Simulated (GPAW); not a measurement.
# Bands by layer and vacuum level of monolayer T-TaS2, part 2 of 2

Aim: the bands that angle-resolved photoemission would see on monolayer T-TaS2, and the vacuum level. The plain 1×1 cell leaves out the charge-density wave that the real sheet forms. Spin–orbit coupling is left out of the bands unless a step names it.

GPAW 26.7.0; DFT, PBEsol, PAW datasets of GPAW, plane waves, scalar-relativistic.

So far: The structure; The crystal that the slab is cut from; Relaxing the atoms; Bands by layer.

### Step 4. Bands by layer (continued)

From the Fermi level. Table of planar mean, electrostatic potential by z:

z (Å), planar mean, electrostatic potential (eV) and a bar from the least value:
```
      0.0        5.1 ##############################
      0.5        5.1 ##############################
      1.0        5.1 ##############################
      1.5        5.1 ##############################
      2.0        5.1 ##############################
      2.5        5.1 ##############################
      3.0        5.1 ##############################
      3.5        5.1 ##############################
      4.0        5.1 ##############################
      4.5        5.1 ##############################
      5.0        5.1 ##############################
      5.5        5.0 ##############################
      6.0        4.7 ##############################
      6.5        3.2 ############################
      7.0       -3.7 ####################
      7.5      -16.8 #####
      8.0       -7.9 ###############
      8.5      -11.3 ###########
      9.0      -21.0 
      9.5      -12.4 ##########
     10.0       -7.4 ################
     10.5      -16.8 #####
     11.0       -4.9 ##################
     11.5        2.9 ###########################
     12.0        4.6 #############################
     12.5        5.0 ##############################
     13.0        5.1 ##############################
     13.5        5.1 ##############################
     14.0        5.1 ##############################
     14.5        5.1 ##############################
     15.0        5.1 ##############################
     15.5        5.1 ##############################
     16.0        5.1 ##############################
     16.5        5.1 ##############################
     17.0        5.1 ##############################
     17.5        5.1 ##############################
```

The DOS has structure finer than the step of the table below, so its rows give means over 0.5 eV, whole bins alone (the curve runs from -16.1 to 5.05 eV). Peaks (eV: height): -13.15: 5.16, -5.05: 4.27, -3.85: 6.19, -2.65: 3.22, 2.25: 2.90, 3.75: 2.80, 4.95: 3.41.

DOS against E, zero at the Fermi level; means over each step:

| E (eV) | DOS (states/eV/cell) |
| --- | --- |
| -15.5 | 0 |
| -15.0 | 0.0467 |
| -14.5 | 0.468 |
| -14.0 | 0.605 |
| -13.5 | 1.69 |
| -13.0 | 4.09 |
| -12.5 | 1.10 |
| -12.0 | 4.0e-4 |
| -11.5 | 0 |
| -11.0 | 0 |
| -10.5 | 0 |
| -10.0 | 0 |
| -9.5 | 0 |
| -9.0 | 0 |
| -8.5 | 0 |
| -8.0 | 0 |
| -7.5 | 0 |
| -7.0 | 0.118 |
| -6.5 | 0.789 |
| -6.0 | 1.55 |
| -5.5 | 2.03 |
| -5.0 | 3.17 |
| -4.5 | 2.13 |
| -4.0 | 4.47 |
| -3.5 | 2.66 |
| -3.0 | 1.84 |
| -2.5 | 2.72 |
| -2.0 | 1.92 |
| -1.5 | 0.448 |
| -1.0 | 0.567 |
| -0.5 | 1.11 |
| 0.0 | 1.51 |
| 0.5 | 1.17 |
| 1.0 | 1.72 |
| 1.5 | 1.67 |
| 2.0 | 1.59 |
| 2.5 | 2.12 |
| 3.0 | 0.849 |
| 3.5 | 2.34 |
| 4.0 | 2.19 |
| 4.5 | 1.39 |

Electrostatic potential energy averaged over the atom's compensation charge by atom:

| atom | electrostatic potential energy averaged over the atom's compensation charge (eV) |
| --- | --- |
| S1 | -188 |
| Ta2 | -93 |
| S3 | -188 |

States with weight above 0.08 nearest the zero at K of the zone, within the window kept, -6.8 to 4.0 eV (levels that the program groups as degenerate share a row):

| E (eV) | weight, total | weight, top | weight, middle | spin |
| --- | --- | --- | --- | --- |
| -5.32 | 1.00 | 0.01 | 0.11 | down |
| -5.32 | 1.00 | 0.01 | 0.11 | up |
| -3.61 | 2.00 | 0.58 | 0.41 | down |
| -3.61 | 2.00 | 0.58 | 0.41 | up |
| -3.46 | 1.00 | 0.41 | 0.01 | down |
| -3.46 | 1.00 | 0.41 | 0.01 | up |
| 1.31 | 1.00 | 0.08 | 0.54 | down |
| 1.31 | 1.00 | 0.08 | 0.54 | up |
| 1.63 | 2.00 | 0.39 | 0.73 | down |
| 1.63 | 2.00 | 0.39 | 0.73 | up |

States with weight above 0.08 nearest the zero at Γ of the zone, within the window kept, -6.8 to 4.0 eV (levels that the program groups as degenerate share a row):

| E (eV) | weight, total | weight, top | weight, middle | spin |
| --- | --- | --- | --- | --- |
| -3.90 | 2.00 | 0.36 | 0.65 | down |
| -3.90 | 2.00 | 0.36 | 0.65 | up |
| -2.63 | 1.00 | 0.29 | 0.11 | down |
| -2.63 | 1.00 | 0.29 | 0.11 | up |
| -0.75 | 2.00 | 0.74 | 0.06 | down |
| -0.75 | 2.00 | 0.74 | 0.06 | up |
| 0.06 | 2.00 | 0.17 | 0.89 | down |
| 0.06 | 2.00 | 0.17 | 0.89 | up |
| 0.41 | 1.00 | 0.26 | 0.16 | down |
| 0.41 | 1.00 | 0.26 | 0.16 | up |

States with weight above 0.08 nearest the zero at M of the zone, within the window kept, -6.8 to 4.0 eV (levels that the program groups as degenerate share a row):

| E (eV) | weight, total | weight, top | weight, middle | spin |
| --- | --- | --- | --- | --- |
| -2.83 | 1.00 | 0.31 | 0.14 | down |
| -2.83 | 1.00 | 0.31 | 0.14 | up |
| -1.98 | 1.00 | 0.37 | 0.04 | down |
| -1.98 | 1.00 | 0.37 | 0.04 | up |
| -1.12 | 1.00 | 0.24 | 0.20 | down |
| -1.12 | 1.00 | 0.24 | 0.20 | up |
| 2.42 | 1.00 | 0.02 | 0.70 | down |
| 2.42 | 1.00 | 0.02 | 0.70 | up |
| 2.98 | 1.00 | 0.06 | 0.60 | down |
| 2.98 | 1.00 | 0.06 | 0.60 | up |

The largest force component on a free atom is 0.007 eV/Å, so the atoms are at rest for these settings too. The starting moments died away, so the state found is non-magnetic.

### Step 5. Maps in the surface zone

Analysers record intensity over the zone at fixed energy, so the same weights are taken on a square grid of wave vectors.

File run.py:

```python
import json
import numpy as np
from ase import Atoms
from ase.parallel import paropen
from gpaw import GPAW, PW, FermiDirac, Mixer, MixerDif, setup_paths

setup_paths.insert(0, '.')
atoms = Atoms(['S', 'Ta', 'S'],
              cell=[[3.359825, 0.0, 0.0], [-1.679912, 2.909693, 0.0], [0.0, 0.0, 18.047246]],
              scaled_positions=[[0.666667, 0.333333, 0.584205], [0.0, -0.0, 0.499996], [0.333333, 0.666667, 0.415754]],
              pbc=(True, True, True),
              magmoms=[0.0, -0.6, 0.0])
params = dict(mode=PW(420),
              xc='PBEsol',
              kpts={'size': (12, 12, 1), 'gamma': True},
              occupations=FermiDirac(0.05),
              nbands=-8,
              maxiter=200,
              txt='gs.txt',
              mixer=MixerDif(0.05, 8, 80))
atoms.calc = calc = GPAW(**params)
atoms.get_potential_energy()
ef = calc.get_fermi_level()
nk, ns = len(calc.get_ibz_k_points()), calc.get_number_of_spins()
out = dict(free=atoms.get_potential_energy(force_consistent=True), ef=ef, nel=calc.get_number_of_electrons(), cell=atoms.cell[:], frac=atoms.get_scaled_positions(wrap=False),
           eig=[[calc.get_eigenvalues(k, s) for k in range(nk)] for s in range(ns)], forces=atoms.get_forces(apply_constraint=False), moments=atoms.get_magnetic_moments())
out['v'] = calc.get_electrostatic_potential().mean(axis=(0, 1))
kpts = [[0.283993, -0.262077, 0.0], [0.373494, -0.306827, 0.0], [0.462995, -0.351578, 0.0], [-0.447504, -0.396328, 0.0], ..., [0.0, 0.0, 0.0]]  # list cut here
bands = calc.fixed_density(kpts=kpts, symmetry='off', txt='bands.txt', convergence={'bands': -2})
out['band_e'] = [[bands.get_eigenvalues(k, s) for k in range(len(kpts))] for s in range(ns)]
bands.write('bands.gpw', mode='all')
with paropen('out.json', 'w') as f:
    json.dump(out, f, default=lambda a: a.tolist())
```

The run is started by

```console
$ gpaw-setup -f PBEsol S > setup.log
$ gpaw-setup -f PBEsol Ta > setup.log
$ OMP_NUM_THREADS=1 mpirun -n 4 gpaw python run.py > run.log
```

The job ended after 2 min (4 MPI ranks of Arm Neoverse V1, shared host; 7.9 min of CPU time).

A(k, E = +0.00 eV), top over kx and ky. Zero: Fermi level; centre [0, 0, 0]; axes [1, 0, 0], [0, 1, 0].

Values in eV⁻¹, 12 rows by 16 columns, each cell a mean:
```
0.244 0.199 0.265 0.428 0.096 0.124 0.206 0.084 0.084 0.206 0.124 0.096 0.428 0.265 0.199 0.244
0.609 0.355 0.119 0.044 0.021 0.148 0.261 0.072 0.072 0.261 0.148 0.021 0.044 0.119 0.355 0.609
0.145 0.139 0.289 0.413 0.142 0.135 0.198 0.095 0.095 0.198 0.135 0.142 0.413 0.289 0.139 0.145
0.303 0.064 0.050 0.116 0.260 0.241 0.303 0.250 0.250 0.303 0.241 0.260 0.116 0.050 0.064 0.303
0.237 0.479 0.146 0.094 0.087 0.240 0.443 0.452 0.452 0.443 0.240 0.087 0.094 0.146 0.479 0.237
0.030 0.057 0.205 0.430 0.280 0.313 0.450 0.580 0.580 0.450 0.313 0.280 0.430 0.205 0.057 0.030
0.030 0.057 0.205 0.430 0.280 0.313 0.450 0.580 0.580 0.450 0.313 0.280 0.430 0.205 0.057 0.030
0.237 0.479 0.146 0.094 0.087 0.240 0.443 0.452 0.452 0.443 0.240 0.087 0.094 0.146 0.479 0.237
0.303 0.064 0.050 0.116 0.260 0.241 0.303 0.250 0.250 0.303 0.241 0.260 0.116 0.050 0.064 0.303
0.145 0.139 0.289 0.413 0.142 0.135 0.198 0.095 0.095 0.198 0.135 0.142 0.413 0.289 0.139 0.145
0.609 0.355 0.119 0.044 0.021 0.148 0.261 0.072 0.072 0.261 0.148 0.021 0.044 0.119 0.355 0.609
0.244 0.199 0.265 0.428 0.096 0.124 0.206 0.084 0.084 0.206 0.124 0.096 0.428 0.265 0.199 0.244
```
Columns: kx (Å⁻¹) from -1.34 to 1.34; rows upwards: ky (Å⁻¹) from -1.34 to 1.34.

A(k, E = -0.50 eV), top over kx and ky. Zero: Fermi level; centre [0, 0, 0]; axes [1, 0, 0], [0, 1, 0].

Ten even steps from '_' (0.01 eV⁻¹) to '@' (1.03 eV⁻¹):
```
==**--________**..**________--**==
..____________##__##____________..
..____________##__##____________..
++**::________**..**________::**++
==....**..____--::--____..**....==
..**..__::::__..**..__::::__..**..
____====..==..........==..====____
________::--::..::..::--::________
____________..::@@::..____________
________::--::..::..::--::________
____====..==..........==..====____
..**..__::::__..**..__::::__..**..
==....**..____--::--____..**....==
++**::________**..**________::**++
..____________##__##____________..
..____________##__##____________..
==**--________**..**________--**==
```
Columns: kx (Å⁻¹) from -1.34 to 1.34; rows upwards: ky (Å⁻¹) from -1.34 to 1.34.

Levels are drawn here with a half width of 0.2 eV, so heights of A(k,E) don't compare between steps with other widths.

In the map at +0.00 eV the intensity peaks 0.00 Å⁻¹ from the map's centre (the map runs past the first zone), and 33 % of the points pass 30 % of that peak; the grid step of 0.17 Å⁻¹ is coarse against sharp contours.

### Step 6. What came out

| Quantity | Value |
| --- | --- |
| work function | 5.08 eV |

**Reading.** The Fermi level of monolayer T-TaS2 lies 5.08 eV below the vacuum. The structure comes from a computed Materials Project entry, not from a measurement. This material forms a charge-density wave below an ordering temperature, which the 1×1 cell can't hold. The in-plane lattice is the parent's, not this functional's own. Small or evenly spaced maxima in the DOS and spectra can be ripples of the k-mesh. Spin–orbit coupling is left out, which matters for the heavy atoms here.

[Logs are printed without paths, hosts, clocks, repeated set-up lines and the standing remarks that a program may print on its own settings, such as how far it seeks lower states.]

[Hosts, paths, dates, database ids (printed as entryN), source tags and the programs' standing remarks are cut or masked in the printed files.]

[Maps of the electrostatic potential energy from the unnamed code leave out the sawtooth potential of an applied field or a dipole correction, so their vacuum need not be flat; work functions include it.]
